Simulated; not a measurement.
# The substitutional impurity S_Cl in ThCl4 (I4_1/amd) at charge 0

How does the lattice of ThCl4 (I4_1/amd) respond to S_Cl at charge 0, and which states lie at the filling edge? The model is a cell of 40 host atoms with 1 Cl taken out and 1 S put in.

Method: plane-wave PAW DFT, PBEsol; relaxation and single points of a defect supercell.

## (1) The structure

The cell holds 40 atoms: 8 Th, 31 Cl and 1 S. Its edges and angles: a = 11.295 Å, b = 11.295 Å, c = 11.947 Å, α = 58.1°, β = 58.1°, γ = 63.9°. It derives from ThCl4 (space group I4_1/amd). Nearest the centre at fractional (0.621, 0.306, 0.694): S11 at 0.00 Å, Th7 at 2.71 Å, Th4 at 2.89 Å, Cl36 at 3.13 Å, Cl24 at 3.16 Å, Cl19 at 3.46 Å, Cl30 at 3.46 Å, Cl13 at 3.61 Å.

The host's dielectric constants go in as inputs: (4.06, 4.06, 3.65) for the electrons alone, (11.69, 11.69, 6.61) with the ions, computed on the host (DFPT, PBEsol).

The cell's shortest repeat is 11.3 Å.

The run is spin-polarised, with the moment locked to 1 μB.

## (2) Relaxing the atoms, PBEsol

Random displacements of about 0.08 Å break the site symmetry at the start, so that the relaxation can reach a distorted minimum if there is one. Forces are taken at one point at (¼, ¼, ¼). The electron count is odd, so at least one spin is unpaired; this run locks the moment at 1 μB.

q0_M1.relax/input.yaml reads:

```yaml
crystal:
  lattice:
    - [0.0, 8.44763865, 7.49706721]
    - [8.44763865, 0.0, 7.49706721]
    - [8.44763865, 8.44763865, 0.0]
  atoms:
    - { symbol: Th, position: [0.125, 0.625, 0.875] }
    - { symbol: Th, position: [0.375, 0.875, 0.125] }
    - { symbol: Th, position: [0.625, 0.125, 0.375] }
    - { symbol: Th, position: [0.875, 0.375, 0.625] }
    - { symbol: Th, position: [0.0, 0.0, 0.0] }
    - { symbol: Th, position: [0.25, 0.25, 0.25] }
    - { symbol: Th, position: [0.5, 0.5, 0.5] }
    - { symbol: Th, position: [0.75, 0.75, 0.75] }
    - { symbol: Cl, position: [0.12067919, 0.80618994, 0.19381006] }
    - { symbol: Cl, position: [0.37067919, 0.05618994, 0.44381006] }
    - { symbol: Cl, position: [0.62067919, 0.30618994, 0.69381006] }
    - { symbol: Cl, position: [0.87067919, 0.55618994, 0.94381006] }
    - { symbol: Cl, position: [0.24567919, 0.43118994, 0.75432081] }
    - { symbol: Cl, position: [0.49567919, 0.68118994, 0.00432081] }
    - { symbol: Cl, position: [0.74567919, 0.93118994, 0.25432081] }
    - { symbol: Cl, position: [0.99567919, 0.18118994, 0.50432081] }
    - { symbol: Cl, position: [0.12932081, 0.44381006, 0.37067919] }
    - { symbol: Cl, position: [0.37932081, 0.69381006, 0.62067919] }
    - { symbol: Cl, position: [0.62932081, 0.94381006, 0.87067919] }
    - { symbol: Cl, position: [0.87932081, 0.19381006, 0.12067919] }
    - { symbol: Cl, position: [0.00432081, 0.81881006, 0.68118994] }
    - { symbol: Cl, position: [0.25432081, 0.06881006, 0.93118994] }
    - { symbol: Cl, position: [0.50432081, 0.31881006, 0.18118994] }
    - { symbol: Cl, position: [0.75432081, 0.56881006, 0.43118994] }
    - { symbol: Cl, position: [0.06881006, 0.25432081, 0.74567919] }
    - { symbol: Cl, position: [0.31881006, 0.50432081, 0.99567919] }
    - { symbol: Cl, position: [0.56881006, 0.75432081, 0.24567919] }
    - { symbol: Cl, position: [0.81881006, 0.00432081, 0.49567919] }
    - { symbol: Cl, position: [0.19381006, 0.87932081, 0.80618994] }
    - { symbol: Cl, position: [0.44381006, 0.12932081, 0.05618994] }
    - { symbol: Cl, position: [0.69381006, 0.37932081, 0.30618994] }
    - { symbol: Cl, position: [0.94381006, 0.62932081, 0.55618994] }
    - { symbol: Cl, position: [0.05618994, 0.37067919, 0.12932081] }
    - { symbol: Cl, position: [0.30618994, 0.62067919, 0.37932081] }
    - { symbol: Cl, position: [0.55618994, 0.87067919, 0.62932081] }
    - { symbol: Cl, position: [0.80618994, 0.12067919, 0.87932081] }
    - { symbol: Cl, position: [0.18118994, 0.99567919, 0.31881006] }
    - { symbol: Cl, position: [0.43118994, 0.24567919, 0.56881006] }
    - { symbol: Cl, position: [0.68118994, 0.49567919, 0.81881006] }
    - { symbol: Cl, position: [0.93118994, 0.74567919, 0.06881006] }
  supercell: [1, 1, 1]
  defects: [{ substitution: { at: 10, symbol: S } }]
basis:
  ecutwfc: 420
  xc_grid: 2
hamiltonian:
  xc: pbesol
kpoints:
  mp_grid: { grid: [1, 1, 1], shift: [0.25, 0.25, 0.25] }
magnetization:
  spin_polarized: true
  initial_magnetization: 1
  spin_locking: { lock_magnetization: hard }
scf:
  occupations: { method: fixed }
  max_iter: 60
output:
  forces: true
  charged_corrections: { epsilon: [4.06, 4.06, 3.65], static_epsilon: [11.69, 11.69, 6.61] }
relax:
  f_tol: 0.02
  max_steps: 80
  random_displacement: { amplitude: 0.08, seed: 8656 }
checkpoint:
  write: "../q0_M1.relax.run"
  compress: false
  write_wavefunctions: true
  write_every: 100000
```

Started as:

```bash
dft run input.yaml --threads 4 --pin off --max-ram 7536MiB --backend cpu --events-out ev --progress --plain --runs-dir out
```

Numbers of over 12 decimals in the logs are rounded to 6 here.

The program printed:

```text
[... repeated set-up lines and file paths are left out, and long positions are rounded to six places ...]
Engine: dft, aarch64-unknown-linux-gnu
Pseudopotentials: kind: paw
Pseudopotential: Th, paw, valence charge 12, recommended cutoff 420 eV (normal), Th.paw
Pseudopotential: Cl, paw, valence charge 7, recommended cutoff 420 eV (normal), Cl.paw
Pseudopotential: S, paw, valence charge 6, recommended cutoff 420 eV (normal), S.paw
Functional definition: PBEsol
  exchange = pbesol_x
  correlation = pbesol_c
Crystal: 40 atoms, lattice volume = 1070.020 Å³
Basis set: ecut = 420 eV, 20853 PW (Γ), exchange–correlation on 160×160×160 points (8 copies of the dense FFT grid, shifted against one another)
Bands: 200, of which v1, the nominal top of the filled ones, is band 160 counted from 1 (159 counted from 0)
Symmetry: 1 space group operations
k-points: 1
Non-local potential: Th, projectors of the file, l = 0: 3, l = 1: 2, l = 2: 2, l = 3: 3
Non-local potential: Cl, projectors of the file, l = 0: 2, l = 1: 2, l = 2: 2
Non-local potential: S, projectors of the file, l = 0: 2, l = 1: 2, l = 2: 2
PAW form: soft (Blöchl's): semilocal exchange-correlation on the pseudo side does not see the compensation charge
PAW frozen core: Th, regenerated for the run's functional, and the local potential with it (the file was generated under x = pbe(κ = 0.804, μ = 0.219515), c = pbe(β = 0.066725))
PAW frozen core: Cl, regenerated for the run's functional, and the local potential with it (the file was generated under x = pbe(κ = 0.804, μ = 0.219515), c = pbe(β = 0.066725))
PAW frozen core: S, regenerated for the run's functional, and the local potential with it (the file was generated under x = pbe(κ = 0.804, μ = 0.219515), c = pbe(β = 0.066725))
PAW one-centre angular grid: Th, 590 points (default); XC on 64 Gauss nodes
PAW one-centre angular grid: Cl, 110 points (default); XC on 64 Gauss nodes
PAW one-centre angular grid: S, 110 points (default); XC on 64 Gauss nodes
Initial density: superposition of atomic densities (chi_scale 0.1, normalization cell, long waves kept (reshape's long-wave potential 0.07 eV rms))
Starting moments: Σ|m| = 1 μB on 40 of 40 sites
Initial wavefunctions: pseudopotential atomic-orbital guess
Functional: x = pbesol(κ = 0.804, μ = 0.123457), c = pbesol(β = 0.046)
SCF iter   1: F=—  HF=-138329.760433 eV  |F-HF|=—  |Δ(HF+E_count)|=         —  Δρ=3.90e-2 (↑3.83e-2 ↓3.90e-2)  dr2=2.17e2  dr2_m=1.02e-2  M=1.000 μB ∫|m|=1.033 μB  β_m=0.30  ethr=3.10e-3  ⟨swp⟩=3.0  Hψ=1298  notcnv=0  defer=42
preconditioner: auto → Resta (q_TF=auto, 2.230 Å⁻¹)  ε∞=6.8  [insulator: Δε(μ)=0.259 eV  Ē_g=8.219 eV  n_scr=188 (ndim 8)  ℏωp=19.8 eV  f_vac=0.012  ε∞_Penn≈6.8]
spin=Collinear: Resta preconditioning applied to the charge; magnetization (m = ρ↑ − ρ↓) channel mixes plain (no charge-response kernel on spin).
SCF iter   2: F=—  HF=-138305.211147 eV  |F-HF|=—  |Δ(HF+E_count)|=    2.45e1  Δρ=1.21e-2 (↑1.15e-2 ↓1.21e-2)  dr2=1.48e1  dr2_m=1.21e-1  M=1.000 μB ∫|m|=1.063 μB  β_m=0.32  ethr=3.10e-3  ⟨swp⟩=5.0  Hψ=1112  notcnv=0  defer=49
SCF iter   3: F=—  HF=-138303.044142 eV  |F-HF|=—  |Δ(HF+E_count)|=    2.17e0  Δρ=8.02e-3 (↑7.33e-3 ↓8.02e-3)  dr2=5.29e0  dr2_m=7.15e-2  M=1.000 μB ∫|m|=1.060 μB  β_m=0.54  ethr=3.10e-3  ⟨swp⟩=3.0  Hψ=611  notcnv=0  defer=55
SCF iter   4: F=—  HF=-138301.868721 eV  |F-HF|=—  |Δ(HF+E_count)|=    1.18e0  Δρ=2.16e-3 (↑2.02e-3 ↓2.16e-3)  dr2=2.55e-1  dr2_m=3.93e-3  M=1.000 μB ∫|m|=1.091 μB  β_m=0.67  ethr=1.66e-3  ⟨swp⟩=4.0  Hψ=680  notcnv=0  defer=53
SCF iter   5: F=—  HF=-138301.870979 eV  |F-HF|=—  |Δ(HF+E_count)|=   2.26e-3  Δρ=7.65e-4 (↑7.04e-4 ↓7.65e-4)  dr2=3.56e-2  dr2_m=3.39e-4  M=1.000 μB ∫|m|=1.081 μB  β_m=0.77  ethr=7.99e-5  ⟨swp⟩=3.0  Hψ=592  notcnv=0  defer=77
SCF iter   6: F=—  HF=-138301.890853 eV  |F-HF|=—  |Δ(HF+E_count)|=   1.99e-2  Δρ=2.42e-4 (↑2.32e-4 ↓2.42e-4)  dr2=3.56e-3  dr2_m=2.65e-5  M=1.000 μB ∫|m|=1.081 μB  β_m=0.88  ethr=1.11e-5  ⟨swp⟩=4.0  Hψ=551  notcnv=0  defer=77
SCF iter   7: F=—  HF=-138301.898485 eV  |F-HF|=—  |Δ(HF+E_count)|=   7.63e-3  Δρ=9.51e-5 (↑7.76e-5 ↓9.51e-5)  dr2=5.78e-4  dr2_m=1.12e-5  M=1.000 μB ∫|m|=1.081 μB  β_m=0.94  ethr=1.12e-6  ⟨swp⟩=2.0  Hψ=656  notcnv=0  defer=77
SCF iter   8: F=—  HF=-138301.898780 eV  |F-HF|=—  |Δ(HF+E_count)|=   2.95e-4  Δρ=3.90e-5 (↑2.91e-5 ↓3.90e-5)  dr2=1.01e-4  dr2_m=2.00e-6  M=1.000 μB ∫|m|=1.081 μB  β_m=0.97  ethr=1.81e-7  ⟨swp⟩=2.0  Hψ=541  notcnv=0  defer=77
SCF iter   9: F=—  HF=-138301.898788 eV  |F-HF|=—  |Δ(HF+E_count)|=   7.75e-6  Δρ=1.40e-5 (↑1.08e-5 ↓1.40e-5)  dr2=1.24e-5  dr2_m=3.02e-7  M=1.000 μB ∫|m|=1.081 μB  β_m=0.99  ethr=3.18e-8  ⟨swp⟩=2.0  Hψ=541  notcnv=0  defer=77
SCF iter  10: F=-138301.898787 eV  HF=-138301.898787 eV  |F-HF|=3.83e-7  |Δ(HF+E_count)|=   1.01e-6  Δρ=4.54e-6 (↑3.46e-6 ↓4.54e-6)  dr2=1.13e-6  dr2_m=3.14e-8  M=1.000 μB ∫|m|=1.080 μB  ethr=3.13e-9  ⟨swp⟩=4.0  Hψ=1237  notcnv=0
SCF 1 converged in 10 iterations: F = -138301.898787 eV  dr2 = 1.13e-6
  greatest PAW one-centre occupation: 0.980 electrons in one spin orbital (limit 2), on the Th atom at site 3 (counted from 0), in its partial waves of l = 0
relax step   1: F+E_penalty+E_count = -138301.89878660 eV  Δ(F+E_penalty+E_count) = +0.000e0 eV  max|allowed force component| = 1.525e0 eV/Å  Δτ_max = 0.0000 Å  (10 SCF iters, dr2 threshold 1.00e-5 eV, accepted)
[... the SCF cycles and remarks between the steps are left out from here to the last step ...]
relax step   2: F+E_penalty+E_count = -138302.34442176 eV  Δ(F+E_penalty+E_count) = -4.456e-1 eV  max|allowed force component| = 1.438e0 eV/Å  Δτ_max = 0.1919 Å  (7 SCF iters, dr2 threshold 1.00e-4 eV, accepted)
relax step   3: F+E_penalty+E_count = -138302.85028214 eV  Δ(F+E_penalty+E_count) = -5.059e-1 eV  max|allowed force component| = 1.123e-1 eV/Å  Δτ_max = 0.1103 Å  (5 SCF iters, dr2 threshold 1.00e-4 eV, accepted)
relax step   4: F+E_penalty+E_count = -138302.85932395 eV  Δ(F+E_penalty+E_count) = -9.042e-3 eV  max|allowed force component| = 2.097e-1 eV/Å  Δτ_max = 0.0639 Å  (7 SCF iters, dr2 threshold 7.88e-7 eV, accepted)
relax step   5: F+E_penalty+E_count = -138302.86798283 eV  Δ(F+E_penalty+E_count) = -8.659e-3 eV  max|allowed force component| = 1.838e-2 eV/Å  Δτ_max = 0.0294 Å  (5 SCF iters, dr2 threshold 2.75e-6 eV, accepted)
iter 1 solved again at ethr=3.09e-10 eV; its pass at ethr=3.10e-3 eV (dr2=9.86e-7 eV) is discarded
SCF iter   1: F=—  HF=-138302.867982 eV  |F-HF|=—  |Δ(HF+E_count)|=         —  Δρ=3.48e-6 (↑3.47e-6 ↓3.48e-6)  dr2=9.86e-7  dr2_m=6.29e-9  M=1.000 μB ∫|m|=1.078 μB  β_m=0.30  ethr=3.09e-10  ⟨swp⟩=1.0  Hψ=978  notcnv=0  defer=66
SCF iter   2: F=—  HF=-138302.867983 eV  |F-HF|=—  |Δ(HF+E_count)|=   1.69e-7  Δρ=2.69e-6 (↑2.69e-6 ↓2.68e-6)  dr2=6.24e-7  dr2_m=3.39e-9  M=1.000 μB ∫|m|=1.078 μB  β_m=0.65  ethr=3.09e-10  ⟨swp⟩=1.0  Hψ=352  notcnv=0  defer=66
SCF iter   3: F=-138302.867983 eV  HF=-138302.867983 eV  |F-HF|=2.58e-8  |Δ(HF+E_count)|=   4.28e-7  Δρ=6.00e-7 (↑5.79e-7 ↓6.00e-7)  dr2=3.47e-8  dr2_m=4.59e-11  M=1.000 μB ∫|m|=1.078 μB  ethr=3.13e-11  ⟨swp⟩=3.0  Hψ=1310  notcnv=0
SCF 6 converged in 3 iterations: F = -138302.867983 eV  dr2 = 3.47e-8
relax step   6: F+E_penalty+E_count = -138302.86798312 eV  Δ(F+E_penalty+E_count) = -2.900e-7 eV  max|allowed force component| = 1.841e-2 eV/Å  Δτ_max = 0.0000 Å  (3 SCF iters, accepted)
NSCF: frozen V_eff on 1 k-points
the band table was solved once a step of the walk had ended and its energy, with any forces and stress, was formed, with the checks that follow a solve (1991 applications of the Hamiltonian). They found nothing against the state; [...]
SCF converged after 3 iterations
Magnetization: 1.0000 μB (160.0000 up, 159.0000 down)
Absolute magnetization: 1.0795 μB (∫|ρ↑−ρ↓|, with the PAW one-centre terms)
Spin contamination: 0.0031 ħ² per cell (⟨S²⟩ above its minimum at these occupations)
Per-site moments (μB) at R_I (Å): [(0.000251898, 1.116946), (0.000343242, 1.112246), (0.000226327, 1.117420), [... 37 left out ...]
Free energy (F): -138302.867983 eV
Harris-Foulkes:  -138302.867983 eV  (|F-HF|=2.58e-8)
Internal energy: -138302.867983 eV  (E = F + TS)
E sigma→0 (E₀):  -138302.867983 eV
Fermi energy:    4.742076 (↑ 4.714509, ↓ 4.742076) eV
--- Per-component energies (eV) ---
  E_band       = -1224.978475
  E_kinetic    = 6903.992545
  E_local      = -12523.081721  (includes V_loc(G=0)·N_el)
  E_nonlocal   = 2202.160379
  E_hartree    = 3882.770592
  E_xc         = -6472.369348
  E_vxc        = -5274.922716  (∫ρ·V_xc dr)
  E_paw        = -115467.135182  (= ΣΔE_a)
  E_vpaw       = -298.669973  (= ΣTr[D̂ρ^β])
  E_aug_tail   = 0.002911  (compensation charges beyond the density's cutoff)
  E_ewald      = -16832.800133
  E_core_change = 3.591974  (= ΣΔE_core)
  E_smearing   = -0.000000  (= −TS)
  E_closure    = -0.000000  (closes the sum)
  Σ components = -138302.867983   (vs F -138302.867983, Δ=0.00e0)
--- Forces (eV/Å), atoms counted from 1 ---
  atom   1  Th     0.00096785    -0.01011912     0.00257088
  atom   2  Th    -0.00403315    -0.01408866    -0.01161455
  atom   3  Th     0.00047258    -0.00379044     0.00327907
  atom   4  Th    -0.00008445     0.00544738    -0.00740654
  atom   5  Th    -0.00176220     0.01438172     0.00358288
  atom   6  Th     0.00083614     0.00149049    -0.00144057
  atom   7  Th    -0.00445456    -0.00571742    -0.00505557
  atom   8  Th    -0.00041624     0.00727143    -0.00029557
  atom   9  Cl     0.00050444    -0.00442688     0.00139251
  atom  10  Cl     0.00005828    -0.00033327     0.00113836
  atom  11  S      0.00235497     0.00604941     0.01841527
  atom  12  Cl    -0.00007606     0.00290393     0.00155404
  atom  13  Cl    -0.00362464     0.00222433     0.00265171
  atom  14  Cl     0.00118458    -0.00112092     0.00156670
  atom  15  Cl    -0.00391977    -0.00311624    -0.00230064
  atom  16  Cl    -0.00060244     0.00610785     0.00388302
  atom  17  Cl     0.00015269    -0.00169595    -0.00507102
  atom  18  Cl    -0.00248238    -0.00373117    -0.00068972
  atom  19  Cl     0.00461332    -0.00031689     0.00608538
  atom  20  Cl     0.00236997    -0.00008757    -0.00227232
  atom  21  Cl    -0.00040992    -0.00176963    -0.00211809
  atom  22  Cl     0.00009314     0.00984063     0.00005085
  atom  23  Cl     0.00066443    -0.00045484    -0.00247349
  atom  24  Cl     0.00469803    -0.00338979     0.00559103
  atom  25  Cl    -0.00156125    -0.00503623    -0.00087313
  atom  26  Cl    -0.00498477    -0.00089922     0.00288195
  atom  27  Cl    -0.00112031     0.00540851    -0.00339537
  atom  28  Cl     0.00391612    -0.00377844     0.00270947
  atom  29  Cl    -0.00407942     0.00103843    -0.00225427
  atom  30  Cl    -0.00146535     0.00062209     0.00474923
  atom  31  Cl     0.00183899    -0.00503937    -0.00194830
  atom  32  Cl    -0.00479772    -0.00199462    -0.00505143
  atom  33  Cl     0.00189037     0.00672689    -0.00309401
  atom  34  Cl     0.00016251     0.00739452    -0.00005643
  atom  35  Cl    -0.00182959     0.00239135    -0.00407590
  atom  36  Cl     0.00155915    -0.01157321    -0.00898953
  atom  37  Cl     0.00141808    -0.00089055     0.00410188
  atom  38  Cl     0.00286849     0.00055690     0.00322758
  atom  39  Cl     0.00110009     0.00577966     0.00381461
  atom  40  Cl     0.00798496    -0.00225353    -0.00268829
  max |Σ_I F_I| component: 8.17e-5 eV/Å
--- Band table (eV) ---
  k-point 0 ↑: bands = ["-33.7724", "-33.7715", "-33.7673", "-33.7626", [... 192 left out ...] "8.4086", "8.4244", "8.4300", "8.4407"]
  k-point 0 ↓: bands = ["-33.7722", "-33.7713", "-33.7661", "-33.7623", [... 192 left out ...] "8.4105", "8.4287", "8.4330", "8.4433"]
--- Relaxed structure (6 steps of the walk, 6 accepted, 0 SCFs on fresh bases) ---
  F+E_penalty+E_count = -138302.86798312 eV   max|allowed force component| = 1.841e-2 eV/Å
  atoms:
    - { symbol: Th, position: [0.124693, 0.624065, 0.876253] }
    - { symbol: Th, position: [0.376286, 0.876320, 0.123072] }
    - { symbol: Th, position: [0.625639, 0.123016, 0.375173] }
    - { symbol: Th, position: [0.883886, 0.371558, 0.627814] }
    - { symbol: Th, position: [-0.000157, -0.002615, 0.001827] }
    - { symbol: Th, position: [0.252408, 0.249688, 0.249039] }
    - { symbol: Th, position: [0.487174, 0.496564, 0.502618] }
    - { symbol: Th, position: [0.751925, 0.750238, 0.749435] }
    - { symbol: Cl, position: [0.121611, 0.806064, 0.192552] }
    - { symbol: Cl, position: [0.376133, 0.051670, 0.440433] }
    - { symbol: S, position: [0.637169, 0.323047, 0.674773] }
    - { symbol: Cl, position: [0.869845, 0.558027, 0.946615] }
    - { symbol: Cl, position: [0.241565, 0.425971, 0.760289] }
    - { symbol: Cl, position: [0.497460, 0.681832, 0.003700] }
    - { symbol: Cl, position: [0.748079, 0.925775, 0.257611] }
    - { symbol: Cl, position: [1.009045, 0.174542, 0.508171] }
    - { symbol: Cl, position: [0.129169, 0.448470, 0.364672] }
    - { symbol: Cl, position: [0.372491, 0.693989, 0.619463] }
    - { symbol: Cl, position: [0.627857, 0.949455, 0.865623] }
    - { symbol: Cl, position: [0.879174, 0.192429, 0.121002] }
    - { symbol: Cl, position: [0.004962, 0.817892, 0.680714] }
    - { symbol: Cl, position: [0.254802, 0.067235, 0.931377] }
    - { symbol: Cl, position: [0.504645, 0.318058, 0.180883] }
    - { symbol: Cl, position: [0.745434, 0.555000, 0.441187] }
    - { symbol: Cl, position: [0.073748, 0.249922, 0.750250] }
    - { symbol: Cl, position: [0.321598, 0.503679, 0.992578] }
    - { symbol: Cl, position: [0.566004, 0.752063, 0.248369] }
    - { symbol: Cl, position: [0.817806, 0.007412, 0.496344] }
    - { symbol: Cl, position: [0.192787, 0.878834, 0.806273] }
    - { symbol: Cl, position: [0.442913, 0.134520, 0.048896] }
    - { symbol: Cl, position: [0.685653, 0.380544, 0.304293] }
    - { symbol: Cl, position: [0.942337, 0.635214, 0.550190] }
    - { symbol: Cl, position: [0.055012, 0.370665, 0.132647] }
    - { symbol: Cl, position: [0.299007, 0.623223, 0.376637] }
    - { symbol: Cl, position: [0.558637, 0.866981, 0.629036] }
    - { symbol: Cl, position: [0.806613, 0.119775, 0.879611] }
    - { symbol: Cl, position: [0.183083, 0.996162, 0.316884] }
    - { symbol: Cl, position: [0.427984, 0.239448, 0.572680] }
    - { symbol: Cl, position: [0.691763, 0.491637, 0.824124] }
    - { symbol: Cl, position: [0.931797, 0.742096, 0.072825] }
```

Elapsed: 1.8 min, on 4 threads of Arm Neoverse V1, shared host; peak memory 2.5 GiB.

Relaxation path:

```tsv
step	energy less that of the first step (eV)	largest force component (eV/Å)
1	0.0000	1.5247
2	-0.4456	1.4376
3	-0.9515	0.1123
4	-0.9605	0.2097
5	-0.9692	0.0184
6	-0.9692	0.0184
```

The atoms that moved most (Å, from the sites as typed, ahead of the random displacement, the mean shift of all atoms taken out):

```tsv
atom	dx	dy	dz	length
S11	-0.011	-0.024	0.252	0.254
Cl24	-0.025	0.006	-0.168	0.170
Cl16	-0.017	0.142	0.053	0.153
Th7	0.000	-0.089	-0.120	0.149
Cl39	0.018	0.131	0.051	0.142
Th4	0.002	0.096	0.043	0.105
Cl31	0.001	-0.088	-0.050	0.101
Cl34	0.006	-0.086	-0.033	0.092
```

Final coordinates:

```xyz
40
Lattice="0.0000 8.4476 7.4971 8.4476 0.0000 7.4971 8.4476 8.4476 0.0000" Properties=species:S:1:pos:R:3 pbc="T T T"
Th   12.6741    8.4556    5.6135
Th    8.4425    4.2184    9.3909
Th    4.2085    8.4545    5.6127
Th    8.4423   12.7703    9.4122
Th   -0.0067    0.0141   -0.0208
Th    4.2131    4.2360    3.7642
Th    8.4407    8.3614    7.3751
Th   12.6687   12.6829   11.2618
Cl    8.4359    2.6539    6.9548
Cl    4.1571    6.8981    3.2073
S     8.4292   11.0828    7.1988
Cl   12.7107   15.3448   10.7049
Cl   10.0211    8.4633    5.0046
Cl    5.7911    4.2336    8.8412
Cl    9.9968    8.4957   12.5490
Cl    5.7673   12.8169    8.8734
Cl    6.8691    4.1718    4.3306
Cl   11.0956    8.3797    7.9955
Cl   15.3331   12.6164   11.8252
Cl    2.6477    8.4491    8.0339
Cl   12.6597    5.7923    6.1690
Cl    8.4359   10.0204    2.4143
Cl    4.2149    5.7911    6.1679
Cl    8.4154   10.0241    9.7494
Cl    8.4491    6.9608    2.4266
Cl   12.6398   11.1017    6.1872
Cl    8.4513    6.8795    9.8816
Cl    4.2556   11.1015    6.1867
Cl   14.2352    8.4397    8.0340
Cl    1.5494    4.1546    4.3291
Cl    5.7853    8.3627    7.9933
Cl   10.0139   12.6083   11.8270
Cl    4.2518    1.5853    3.1913
Cl    8.4465    5.7076    6.9140
Cl   12.6378   10.0330   10.6880
Cl    8.4425   14.2446    6.9452
Cl   11.0921    4.2235    8.8409
Cl    6.8606    8.4532    5.0038
Cl   11.1151   12.8057    8.8720
Cl    6.8842    8.4867   12.5493
```

The largest force component ends at 0.0184 eV/Å, within the tolerance of 0.02 eV/Å. The energy fell by 0.97 eV, counted from the randomly displaced start.

Neighbours of S11 at the end:

```tsv
atom	distance (Å)
Th7	2.727
Cl24	2.762
Th4	2.783
Cl36	3.172
Cl16	3.591
Cl19	3.602
Cl39	3.603
Cl30	3.606
```

(Part 1 of 2 ends here.)

[Logs are printed without paths, hosts, clocks, repeated set-up lines and the standing remarks that a program may print on its own settings, such as how far it seeks lower states.]

[Hosts, paths, dates, database ids (printed as entryN), source tags and the programs' standing remarks are cut or masked in the printed files.]

[A defect's name tells the site on which it was built; relaxed atoms can leave that site.]

[For some hosts the program warned that the k-mesh of the response run may be too coarse for force constants and the static dielectric constant; such warnings are not shown here.]
